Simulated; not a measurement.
# Li2ZnCl4 (Fd-3m): H_Cl, q = −1

One charge state (−1) of a hydrogen on a lattice site in Li2ZnCl4 (Fd-3m), run in a cell of 56 host atoms with 1 Cl taken out and 1 H put in.

Calculated with an electronic-structure code; plane-wave PAW DFT, PBEsol; relaxation and single points of a defect supercell at fixed charge in a uniform background.

## (1) Starting point

The cell holds 56 atoms: 16 Li, 8 Zn, 31 Cl and 1 H. Its edges and angles: a = 10.232 Å, b = 10.232 Å, c = 10.232 Å, α = 90.0°, β = 90.0°, γ = 90.0°. It derives from Li2ZnCl4 (space group Fd-3m). Nearest the centre at fractional (0.378, 0.622, 0.622): H26 at 0.00 Å, Zn22 at 2.28 Å, Li1 at 2.52 Å, Li6 at 2.52 Å, Li12 at 2.52 Å, Cl56 at 3.52 Å, Cl51 at 3.52 Å, Cl33 at 3.52 Å. The cell carries charge −1.

Screening for the image-charge correction: ε∞ = 3.24, ε0 = 8.04, from a response run on this crystal (DFPT, PBEsol) at that run's own cell.

The cell's shortest repeat is 10.2 Å.

The run is spin-polarised, with the moment locked to 1 μB.

## (2) Geometry, PBEsol

Random displacements of about 0.05 Å break the site symmetry at the start, so that the relaxation can reach a distorted minimum if there is one. Forces are taken at the zone centre alone. The cell holds 1 electron more than the neutral one, with a uniform background that keeps it neutral on the whole. The electron count is odd, so at least one spin is unpaired; this run locks the moment at 1 μB.

The input, qm1_M1.relax_smeared/input.yaml:

```yaml
crystal:
  lattice:
    - [10.23227833, 0.0, 0.0]
    - [0.0, 10.23227833, 0.0]
    - [0.0, 0.0, 10.23227833]
  atoms:
    - { symbol: Li, position: [0.375, 0.375, 0.625] }
    - { symbol: Li, position: [0.375, 0.875, 0.125] }
    - { symbol: Li, position: [0.875, 0.375, 0.125] }
    - { symbol: Li, position: [0.875, 0.875, 0.625] }
    - { symbol: Li, position: [0.375, 0.125, 0.875] }
    - { symbol: Li, position: [0.375, 0.625, 0.375] }
    - { symbol: Li, position: [0.875, 0.125, 0.375] }
    - { symbol: Li, position: [0.875, 0.625, 0.875] }
    - { symbol: Li, position: [0.125, 0.125, 0.625] }
    - { symbol: Li, position: [0.125, 0.625, 0.125] }
    - { symbol: Li, position: [0.625, 0.125, 0.125] }
    - { symbol: Li, position: [0.625, 0.625, 0.625] }
    - { symbol: Li, position: [0.125, 0.375, 0.875] }
    - { symbol: Li, position: [0.125, 0.875, 0.375] }
    - { symbol: Li, position: [0.625, 0.375, 0.375] }
    - { symbol: Li, position: [0.625, 0.875, 0.875] }
    - { symbol: Zn, position: [0.0, 0.0, 0.0] }
    - { symbol: Zn, position: [0.0, 0.5, 0.5] }
    - { symbol: Zn, position: [0.5, 0.0, 0.5] }
    - { symbol: Zn, position: [0.5, 0.5, 0.0] }
    - { symbol: Zn, position: [0.25, 0.25, 0.25] }
    - { symbol: Zn, position: [0.25, 0.75, 0.75] }
    - { symbol: Zn, position: [0.75, 0.25, 0.75] }
    - { symbol: Zn, position: [0.75, 0.75, 0.25] }
    - { symbol: Cl, position: [0.37837204, 0.12162796, 0.12162796] }
    - { symbol: H, position: [0.37837204, 0.62162796, 0.62162796] }
    - { symbol: Cl, position: [0.87837204, 0.12162796, 0.62162796] }
    - { symbol: Cl, position: [0.87837204, 0.62162796, 0.12162796] }
    - { symbol: Cl, position: [0.37162796, 0.37162796, 0.87162796] }
    - { symbol: Cl, position: [0.37162796, 0.87162796, 0.37162796] }
    - { symbol: Cl, position: [0.87162796, 0.37162796, 0.37162796] }
    - { symbol: Cl, position: [0.87162796, 0.87162796, 0.87162796] }
    - { symbol: Cl, position: [0.37837204, 0.37837204, 0.37837204] }
    - { symbol: Cl, position: [0.37837204, 0.87837204, 0.87837204] }
    - { symbol: Cl, position: [0.87837204, 0.37837204, 0.87837204] }
    - { symbol: Cl, position: [0.87837204, 0.87837204, 0.37837204] }
    - { symbol: Cl, position: [0.37162796, 0.12837204, 0.62837204] }
    - { symbol: Cl, position: [0.37162796, 0.62837204, 0.12837204] }
    - { symbol: Cl, position: [0.87162796, 0.12837204, 0.12837204] }
    - { symbol: Cl, position: [0.87162796, 0.62837204, 0.62837204] }
    - { symbol: Cl, position: [0.12837204, 0.37162796, 0.62837204] }
    - { symbol: Cl, position: [0.12837204, 0.87162796, 0.12837204] }
    - { symbol: Cl, position: [0.62837204, 0.37162796, 0.12837204] }
    - { symbol: Cl, position: [0.62837204, 0.87162796, 0.62837204] }
    - { symbol: Cl, position: [0.12837204, 0.12837204, 0.87162796] }
    - { symbol: Cl, position: [0.12837204, 0.62837204, 0.37162796] }
    - { symbol: Cl, position: [0.62837204, 0.12837204, 0.37162796] }
    - { symbol: Cl, position: [0.62837204, 0.62837204, 0.87162796] }
    - { symbol: Cl, position: [0.12162796, 0.37837204, 0.12162796] }
    - { symbol: Cl, position: [0.12162796, 0.87837204, 0.62162796] }
    - { symbol: Cl, position: [0.62162796, 0.37837204, 0.62162796] }
    - { symbol: Cl, position: [0.62162796, 0.87837204, 0.12162796] }
    - { symbol: Cl, position: [0.12162796, 0.12162796, 0.37837204] }
    - { symbol: Cl, position: [0.12162796, 0.62162796, 0.87837204] }
    - { symbol: Cl, position: [0.62162796, 0.12162796, 0.87837204] }
    - { symbol: Cl, position: [0.62162796, 0.62162796, 0.37837204] }
  host:
    repeats: [1, 1, 1]
    atoms:
      - { symbol: Li, position: [0.375, 0.375, 0.625] }
      - { symbol: Li, position: [0.375, 0.875, 0.125] }
      # ... 54 more atoms of the perfect host
total_charge: -1
basis:
  ecutwfc: 420
  xc_grid: 2
hamiltonian:
  xc: pbesol
  pseudopotentials: { kind: paw, paw: { folder: soft_1 }, xc_functional: pbe }
kpoints:
  mp_grid: { grid: [1, 1, 1] }
magnetization:
  spin_polarized: true
  initial_magnetization: 1
  spin_locking: { lock_magnetization: hard }
scf:
  occupations: { method: fermi_dirac, width: 0.01 }
  max_iter: 80
output:
  forces: true
  charged_corrections:
    epsilon: 3.24
    static_epsilon: 8.04
    defect_position: [0.378372, 0.621628, 0.621628]
relax:
  f_tol: 0.01
  max_steps: 80
  random_displacement: { amplitude: 0.05, seed: 9714 }
checkpoint:
  write: "../qm1_M1.relax_smeared.run"
  compress: false
  write_wavefunctions: true
  write_every: 100000
```

The run is started by

```sh
dft run input.yaml --threads 4 --pin off --max-ram 7536MiB --backend cpu --events-out ev --progress --plain --runs-dir out
```

Numbers of over 12 decimals in the logs are rounded to 6 here.

Log:

```text
[... repeated set-up lines and file paths are left out, and long positions are rounded to six places ...]
Engine: dft, aarch64-unknown-linux-gnu
Pseudopotentials: kind: paw
Pseudopotential: Li, paw, valence charge 3, recommended cutoff 420 eV (normal), soft_1/Li.paw
Pseudopotential: Zn, paw, valence charge 12, recommended cutoff 420 eV (normal), soft_1/Zn.paw
Pseudopotential: Cl, paw, valence charge 7, recommended cutoff 420 eV (normal), soft_1/Cl.paw
Pseudopotential: H, paw, valence charge 1, recommended cutoff 420 eV (normal), soft_1/H.paw
Functional definition: PBEsol
  exchange = pbesol_x
  correlation = pbesol_c
Crystal: 56 atoms, lattice volume = 1071.315 Å³
Basis set: ecut = 420 eV, 20863 PW (Γ), exchange–correlation on 144×144×144 points (8 copies of the dense FFT grid, shifted against one another)
Bands: 238, of which v1, the nominal top of the filled ones, is band 182 counted from 1 (181 counted from 0)
Symmetry: 1 space group operations
k-points: 1
Non-local potential: Li, projectors of the file, l = 0: 3, l = 1: 2, l = 2: 1
Non-local potential: Zn, projectors of the file, l = 0: 2, l = 1: 2, l = 2: 3, l = 3: 1
Non-local potential: Cl, projectors of the file, l = 0: 2, l = 1: 2, l = 2: 1
Non-local potential: H, projectors of the file, l = 0: 2, l = 1: 1
PAW form: soft (Blöchl's): semilocal exchange-correlation on the pseudo side does not see the compensation charge
PAW frozen core: Zn, regenerated for the run's functional, and the local potential with it (the file was generated under x = pbe(κ = 0.804, μ = 0.219515), c = pbe(β = 0.066725))
PAW frozen core: Cl, regenerated for the run's functional, and the local potential with it (the file was generated under x = pbe(κ = 0.804, μ = 0.219515), c = pbe(β = 0.066725))
PAW one-centre angular grid: Li, 110 points (default); XC on 64 Gauss nodes
PAW one-centre angular grid: Zn, 590 points (default); XC on 64 Gauss nodes
PAW one-centre angular grid: Cl, 110 points (default); XC on 64 Gauss nodes
PAW one-centre angular grid: H, 110 points (default); XC on 64 Gauss nodes
Initial density: superposition of atomic densities (chi_scale 0.1, normalization cell, long waves kept (reshape's long-wave potential 0.28 eV rms))
Starting moments: Σ|m| = 1 μB on 56 of 56 sites
Initial wavefunctions: pseudopotential atomic-orbital guess
Functional: x = pbesol(κ = 0.804, μ = 0.123457), c = pbesol(β = 0.046)
SCF iter   1: F=—  HF=-62488.017330 eV  |F-HF|=—  |Δ(HF+E_count)|=         —  Δρ=4.02e-2 (↑3.93e-2 ↓4.02e-2)  dr2=4.89e1  dr2_m=6.91e-2  M=1.000 μB ∫|m|=1.015 μB  β_m=0.30  ethr=3.10e-3  ⟨swp⟩=7.0  Hψ=2378  notcnv=0  defer=82
preconditioner: auto → Resta (q_TF=auto, 2.278 Å⁻¹)  ε∞=3.4  [insulator: Δε(μ)=0.440 eV  Ē_g=13.463 eV  σ=0.010 eV  W_gap=1.00  n_scr=202 (ndim 8)  ℏωp=20.6 eV  f_vac=0.000  D(μ)=0.00/eV (n_scr^D=0)  ε∞_Penn≈3.4]
spin=Collinear: Resta preconditioning applied to the charge; magnetization (m = ρ↑ − ρ↓) channel mixes plain (no charge-response kernel on spin).
SCF iter   2: F=—  HF=-62475.199696 eV  |F-HF|=—  |Δ(HF+E_count)|=    1.28e1  Δρ=1.85e-2 (↑1.73e-2 ↓1.85e-2)  dr2=1.14e1  dr2_m=9.85e-3  M=1.000 μB ∫|m|=1.012 μB  β_m=0.41  ethr=3.10e-3  ⟨swp⟩=3.0  Hψ=847  notcnv=0  defer=98
SCF iter   3: F=—  HF=-62471.574877 eV  |F-HF|=—  |Δ(HF+E_count)|=    3.62e0  Δρ=4.92e-3 (↑4.33e-3 ↓4.92e-3)  dr2=1.15e0  dr2_m=5.05e-3  M=1.000 μB ∫|m|=1.039 μB  β_m=0.54  ethr=3.10e-3  ⟨swp⟩=3.0  Hψ=758  notcnv=0  defer=98
SCF iter   4: F=—  HF=-62471.439003 eV  |F-HF|=—  |Δ(HF+E_count)|=   1.36e-1  Δρ=1.93e-3 (↑1.93e-3 ↓1.87e-3)  dr2=1.56e-1  dr2_m=8.46e-4  M=1.000 μB ∫|m|=1.057 μB  β_m=0.77  ethr=3.16e-4  ⟨swp⟩=3.0  Hψ=761  notcnv=0  defer=98
SCF iter   5: F=—  HF=-62471.579641 eV  |F-HF|=—  |Δ(HF+E_count)|=   1.41e-1  Δρ=2.41e-3 (↑2.41e-3 ↓2.19e-3)  dr2=1.37e-1  dr2_m=9.87e-4  M=1.000 μB ∫|m|=1.078 μB  β_m=0.63  ethr=4.29e-5  ⟨swp⟩=3.0  Hψ=761  notcnv=0  defer=98
SCF iter   6: F=—  HF=-62471.533728 eV  |F-HF|=—  |Δ(HF+E_count)|=   4.59e-2  Δρ=3.72e-4 (↑3.72e-4 ↓3.43e-4)  dr2=4.83e-3  dr2_m=7.45e-5  M=1.000 μB ∫|m|=1.078 μB  β_m=0.66  ethr=3.79e-5  ⟨swp⟩=3.0  Hψ=751  notcnv=0  defer=98
SCF iter   7: F=—  HF=-62471.534218 eV  |F-HF|=—  |Δ(HF+E_count)|=   4.90e-4  Δρ=1.72e-4 (↑1.72e-4 ↓1.64e-4)  dr2=7.58e-4  dr2_m=6.73e-6  M=1.000 μB ∫|m|=1.078 μB  β_m=0.68  ethr=1.33e-6  ⟨swp⟩=2.0  Hψ=662  notcnv=0  defer=98
SCF iter   8: F=—  HF=-62471.535736 eV  |F-HF|=—  |Δ(HF+E_count)|=   1.52e-3  Δρ=8.82e-5 (↑8.82e-5 ↓8.45e-5)  dr2=2.31e-4  dr2_m=1.08e-6  M=1.000 μB ∫|m|=1.078 μB  β_m=0.84  ethr=2.09e-7  ⟨swp⟩=2.0  Hψ=647  notcnv=0  defer=98
SCF iter   9: F=—  HF=-62471.535936 eV  |F-HF|=—  |Δ(HF+E_count)|=   2.00e-4  Δρ=3.26e-5 (↑3.26e-5 ↓3.01e-5)  dr2=2.90e-5  dr2_m=1.13e-7  M=1.000 μB ∫|m|=1.079 μB  β_m=0.70  ethr=6.36e-8  ⟨swp⟩=2.0  Hψ=647  notcnv=0  defer=98
SCF iter  10: F=—  HF=-62471.535936 eV  |F-HF|=—  |Δ(HF+E_count)|=   1.48e-7  Δρ=1.29e-5 (↑1.29e-5 ↓1.04e-5)  dr2=6.44e-6  dr2_m=1.41e-7  M=1.000 μB ∫|m|=1.079 μB  β_m=0.67  ethr=7.99e-9  ⟨swp⟩=2.0  Hψ=647  notcnv=0  defer=98
SCF iter  11: F=-62471.535937 eV  HF=-62471.535937 eV  |F-HF|=1.36e-7  |Δ(HF+E_count)|=   8.55e-7  Δρ=3.63e-6 (↑3.63e-6 ↓3.62e-6)  dr2=4.97e-7  dr2_m=7.03e-9  M=1.000 μB ∫|m|=1.079 μB  ethr=6.89e-10  ⟨swp⟩=4.0  Hψ=1304  notcnv=0
SCF 1 converged in 11 iterations: F = -62471.535937 eV  dr2 = 4.97e-7
  greatest PAW one-centre occupation: 1.000 electrons in one spin orbital (limit 2), on the Li atom at site 14 (counted from 0), in its partial waves of l = 0
relax step   1: F+E_penalty+E_count = -62471.53593699 eV  Δ(F+E_penalty+E_count) = +0.000e0 eV  max|allowed force component| = 1.100e0 eV/Å  Δτ_max = 0.0000 Å  (11 SCF iters, dr2 threshold 2.50e-6 eV, accepted)
[... the SCF cycles and remarks between the steps are left out from here to the last step ...]
relax step   2: F+E_penalty+E_count = -62472.13464033 eV  Δ(F+E_penalty+E_count) = -5.987e-1 eV  max|allowed force component| = 1.050e0 eV/Å  Δτ_max = 0.1950 Å  (7 SCF iters, dr2 threshold 7.57e-5 eV, accepted)
relax step   3: F+E_penalty+E_count = -62472.51091430 eV  Δ(F+E_penalty+E_count) = -3.763e-1 eV  max|allowed force component| = 2.207e-1 eV/Å  Δτ_max = 0.1951 Å  (7 SCF iters, dr2 threshold 6.89e-5 eV, accepted)
relax step   4: F+E_penalty+E_count = -62472.62707330 eV  Δ(F+E_penalty+E_count) = -1.162e-1 eV  max|allowed force component| = 1.275e-1 eV/Å  Δτ_max = 0.1090 Å  (8 SCF iters, dr2 threshold 3.04e-6 eV, accepted)
relax step   5: F+E_penalty+E_count = -62472.68050903 eV  Δ(F+E_penalty+E_count) = -5.344e-2 eV  max|allowed force component| = 8.410e-2 eV/Å  Δτ_max = 0.1154 Å  (9 SCF iters, dr2 threshold 1.02e-6 eV, accepted)
relax step   6: F+E_penalty+E_count = -62472.69165210 eV  Δ(F+E_penalty+E_count) = -1.114e-2 eV  max|allowed force component| = 3.629e-2 eV/Å  Δτ_max = 0.0211 Å  (6 SCF iters, dr2 threshold 2.36e-6 eV, accepted)
relax step   7: F+E_penalty+E_count = -62472.69345102 eV  Δ(F+E_penalty+E_count) = -1.799e-3 eV  max|allowed force component| = 1.930e-2 eV/Å  Δτ_max = 0.0182 Å  (7 SCF iters, dr2 threshold 2.45e-7 eV, accepted)
SCF iter   1: F=—  HF=-62472.693507 eV  |F-HF|=—  |Δ(HF+E_count)|=         —  Δρ=2.81e-4 (↑2.56e-4 ↓2.81e-4)  dr2=1.75e-3  dr2_m=3.59e-6  M=1.000 μB ∫|m|=1.076 μB  β_m=0.30  ethr=6.58e-6  ⟨swp⟩=6.0  Hψ=1636  notcnv=0  defer=98
SCF iter   2: F=—  HF=-62472.693262 eV  |F-HF|=—  |Δ(HF+E_count)|=   2.44e-4  Δρ=1.98e-4 (↑1.80e-4 ↓1.98e-4)  dr2=8.28e-4  dr2_m=2.02e-6  M=1.000 μB ∫|m|=1.076 μB  β_m=0.62  ethr=4.83e-7  ⟨swp⟩=2.0  Hψ=550  notcnv=0  defer=98
SCF iter   3: F=—  HF=-62472.693105 eV  |F-HF|=—  |Δ(HF+E_count)|=   1.57e-4  Δρ=3.46e-5 (↑3.39e-5 ↓3.46e-5)  dr2=3.30e-5  dr2_m=2.51e-8  M=1.000 μB ∫|m|=1.076 μB  β_m=0.56  ethr=2.28e-7  ⟨swp⟩=2.0  Hψ=652  notcnv=0  defer=98
SCF iter   4: F=—  HF=-62472.693997 eV  |F-HF|=—  |Δ(HF+E_count)|=   8.92e-4  Δρ=1.31e-5 (↑1.30e-5 ↓1.31e-5)  dr2=7.03e-6  dr2_m=6.33e-9  M=1.000 μB ∫|m|=1.076 μB  β_m=0.67  ethr=9.09e-9  ⟨swp⟩=2.0  Hψ=590  notcnv=0  defer=98
SCF iter   5: F=—  HF=-62472.693997 eV  |F-HF|=—  |Δ(HF+E_count)|=   1.27e-7  Δρ=3.78e-6 (↑3.78e-6 ↓3.76e-6)  dr2=8.30e-7  dr2_m=6.44e-10  M=1.000 μB ∫|m|=1.076 μB  β_m=0.69  ethr=1.94e-9  ⟨swp⟩=2.0  Hψ=741  notcnv=0  defer=98
SCF iter   6: F=—  HF=-62472.693997 eV  |F-HF|=—  |Δ(HF+E_count)|=   2.17e-8  Δρ=1.74e-6 (↑1.72e-6 ↓1.74e-6)  dr2=1.24e-7  dr2_m=5.37e-11  M=1.000 μB ∫|m|=1.076 μB  β_m=0.78  ethr=2.29e-10  ⟨swp⟩=2.0  Hψ=741  notcnv=0  defer=98
SCF iter   7: F=-62472.693997 eV  HF=-62472.693997 eV  |F-HF|=7.49e-8  |Δ(HF+E_count)|=   5.01e-8  Δρ=1.53e-6 (↑1.53e-6 ↓1.52e-6)  dr2=5.86e-8  dr2_m=1.33e-11  M=1.000 μB ∫|m|=1.076 μB  ethr=2.75e-11  ⟨swp⟩=4.0  Hψ=1444  notcnv=0
SCF 8 converged in 7 iterations: F = -62472.693997 eV  dr2 = 5.86e-8
relax step   8: F+E_penalty+E_count = -62472.69399699 eV  Δ(F+E_penalty+E_count) = -5.460e-4 eV  max|allowed force component| = 7.378e-3 eV/Å  Δτ_max = 0.0105 Å  (7 SCF iters, accepted)
NSCF: frozen V_eff on 1 k-points
the band table was solved once a step of the walk had ended and its energy, with any forces and stress, was formed, with the checks that follow a solve (2554 applications of the Hamiltonian). They found nothing against the state; [...]
SCF converged after 7 iterations
Stability checked in part: among states of this total moment the steps that led to this state did not find it unstable. No probe was made; neither looks for a lower state of another moment (fixed_total_moment; see scf.lower_state_search)
Magnetization: 1.0000 μB (182.0000 up, 181.0000 down)
Absolute magnetization: 1.0885 μB (∫|ρ↑−ρ↓|, with the PAW one-centre terms)
Spin contamination: 0.0007 ħ² per cell (⟨S²⟩ above its minimum at these occupations)
Per-site moments (μB) at R_I (Å): [(0.00307914, 0.984005), (0.00281601, 1.019536), (0.00298975, 1.024455), [... 53 left out ...]
Free energy (F): -62472.693997 eV
Harris-Foulkes:  -62472.693997 eV  (|F-HF|=7.49e-8)
Internal energy: -62472.693997 eV  (E = F + TS)
E sigma→0 (E₀):  -62472.693997 eV
Fermi energy:    6.108020 (↑ 6.206426, ↓ 4.221413) eV
--- Per-component energies (eV) ---
  E_band       = -2132.795322
  E_kinetic    = 6200.170417
  E_local      = -28096.841656  (includes V_loc(G=0)·N_el)
  E_nonlocal   = 7261.686194
  E_hartree    = 10229.603181
  E_xc         = -4079.593104
  E_vxc        = -4215.703160  (∫ρ·V_xc dr)
  E_paw        = -35147.609525  (= ΣΔE_a)
  E_vpaw       = -3741.302620  (= ΣTr[D̂ρ^β])
  E_aug_tail   = 0.004605  (compensation charges beyond the density's cutoff)
  E_ewald      = -18848.924353
  E_core_change = 8.810245  (= ΣΔE_core)
  E_smearing   = -0.000000  (= −TS)
  E_closure    = -0.000000  (closes the sum)
  E_deformation_potential = -10.584809  (in the stress; not in F)
  Σ components = -62472.693997   (vs F -62472.693997, Δ=0.00e0)
--- Forces (eV/Å), atoms counted from 1 ---
  atom   1  Li     0.00016349    -0.00033934     0.00014512
  atom   2  Li    -0.00161098    -0.00133680     0.00372347
  [... 3 atoms left out ...]
  atom   6  Li     0.00116389    -0.00012668    -0.00050520
  [... 5 atoms left out ...]
  atom  12  Li     0.00089423     0.00047995    -0.00067318
  [... 9 atoms left out ...]
  atom  22  Zn    -0.00684997     0.00640578     0.00494383
  [... 3 atoms left out ...]
  atom  26  H      0.00563224    -0.00490586    -0.00523932
  [... 6 atoms left out ...]
  atom  33  Cl     0.00179030     0.00079745     0.00074183
  [... 7 atoms left out ...]
  atom  41  Cl    -0.00025215     0.00095099    -0.00093296
  [... 4 atoms left out ...]
  atom  46  Cl    -0.00032620     0.00091952     0.00094592
  [... 4 atoms left out ...]
  atom  51  Cl    -0.00244283     0.00081088    -0.00111811
  [... 4 atoms left out ...]
  atom  56  Cl    -0.00294774     0.00035414     0.00185227
  max |Σ_I F_I| component: 1.94e-5 eV/Å
--- Charged-cell corrections in eV (Makov–Payne, q = -1.000 e, ε = 8.040) ---
  F (periodic)     = -62472.693997  (uncorrected; the corrections below are reported, never added to it)
  E_corr1          = +0.248312  (monopole, q²α_M/2εL)
  F Makov-Payne    = -62472.445685  (F + E_corr1; no measured alignment; for a localised charge, not one spread in a band: unchecked)
  no potential alignment in this run, which stands beside a crystal: run the host's input off dft write-host-input, and read the two finished runs by dft place-levels (neither reads a slab, a wire or a sheet, whose cell leaves a vacuum)
--- Band table (eV) ---
  k-point 0 ↑: bands = ["-40.9859", "-40.9856", "-40.9854", "-40.9037", [... 230 left out ...] "11.7982", "11.7999", "11.8318", "11.9121"]
  k-point 0 ↓: bands = ["-40.9825", "-40.9822", "-40.9820", "-40.8997", [... 230 left out ...] "11.8081", "11.8098", "11.8488", "11.9309"]
--- Relaxed structure (8 steps of the walk, 8 accepted, 0 SCFs on fresh bases) ---
  F+E_penalty+E_count = -62472.69399699 eV   max|allowed force component| = 7.378e-3 eV/Å
  atoms:
    - { symbol: Li, position: [0.374320, 0.358613, 0.625697] }
    - { symbol: Li, position: [0.370025, 0.873113, 0.121245] }
    [... 3 atoms left out ...]
    - { symbol: Li, position: [0.374274, 0.625973, 0.358567] }
    [... 5 atoms left out ...]
    - { symbol: Li, position: [0.641473, 0.625939, 0.625833] }
    [... 9 atoms left out ...]
    - { symbol: Zn, position: [0.267791, 0.732263, 0.732071] }
    [... 3 atoms left out ...]
    - { symbol: H, position: [0.356531, 0.643557, 0.643330] }
    [... 6 atoms left out ...]
    - { symbol: Cl, position: [0.377425, 0.382262, 0.382080] }
    [... 7 atoms left out ...]
    - { symbol: Cl, position: [0.134320, 0.370337, 0.630236] }
    [... 4 atoms left out ...]
    - { symbol: Cl, position: [0.134331, 0.630444, 0.370085] }
    [... 4 atoms left out ...]
    - { symbol: Cl, position: [0.618027, 0.382268, 0.622588] }
    [... 4 atoms left out ...]
    - { symbol: Cl, position: [0.618041, 0.622698, 0.382099] }
```

Elapsed: 82 s, on 4 threads of Arm Neoverse V2, shared host; peak memory 1.7 GiB.

Relaxation path:

| step | energy less that of the first step (eV) | largest force component (eV/Å) |
| --- | --- | --- |
| 1 | 0.0000 | 1.1002 |
| 2 | -0.5987 | 1.0496 |
| 3 | -0.9750 | 0.2207 |
| 4 | -1.0911 | 0.1275 |
| 5 | -1.1446 | 0.0841 |
| 6 | -1.1557 | 0.0363 |
| 7 | -1.1575 | 0.0193 |
| 8 | -1.1581 | 0.0074 |

The atoms that moved most (Å, from the sites as typed, ahead of the random displacement):

| atom | dx | dy | dz | length |
| --- | --- | --- | --- | --- |
| H26 | -0.224 | 0.223 | 0.222 | 0.386 |
| Zn22 | 0.181 | -0.183 | -0.183 | 0.316 |
| Li1 | -0.008 | -0.169 | 0.007 | 0.170 |
| Li12 | 0.168 | 0.008 | 0.009 | 0.168 |
| Li6 | -0.008 | 0.008 | -0.168 | 0.168 |
| Li4 | 0.038 | -0.022 | 0.052 | 0.068 |
| Li10 | 0.021 | 0.053 | -0.037 | 0.068 |
| Li2 | -0.052 | -0.021 | -0.038 | 0.067 |

The largest force component ends at 0.0074 eV/Å, within the tolerance of 0.01 eV/Å. The energy fell by 1.16 eV, counted from the randomly displaced start.

Neighbours of H26 at the end:

| atom | distance (Å) |
| --- | --- |
| Zn22 | 1.573 |
| Li6 | 2.925 |
| Li12 | 2.927 |
| Li1 | 2.927 |
| Cl54 | 3.385 |
| Cl34 | 3.385 |
| Cl50 | 3.385 |
| Cl41 | 3.606 |
| Cl46 | 3.606 |
| Cl29 | 3.608 |
| Cl30 | 3.608 |
| Cl44 | 3.608 |
| Cl48 | 3.609 |

[end of part 1 of 2]

[Logs are printed without paths, hosts, clocks, repeated set-up lines and the standing remarks that a program may print on its own settings, such as how far it seeks lower states.]

[Hosts, paths, dates, database ids (printed as entryN), source tags and the programs' standing remarks are cut or masked in the printed files.]

[A defect's name tells the site on which it was built; relaxed atoms can leave that site.]

[For some hosts the program warned that the k-mesh of the response run may be too coarse for force constants and the static dielectric constant; such warnings are not shown here.]
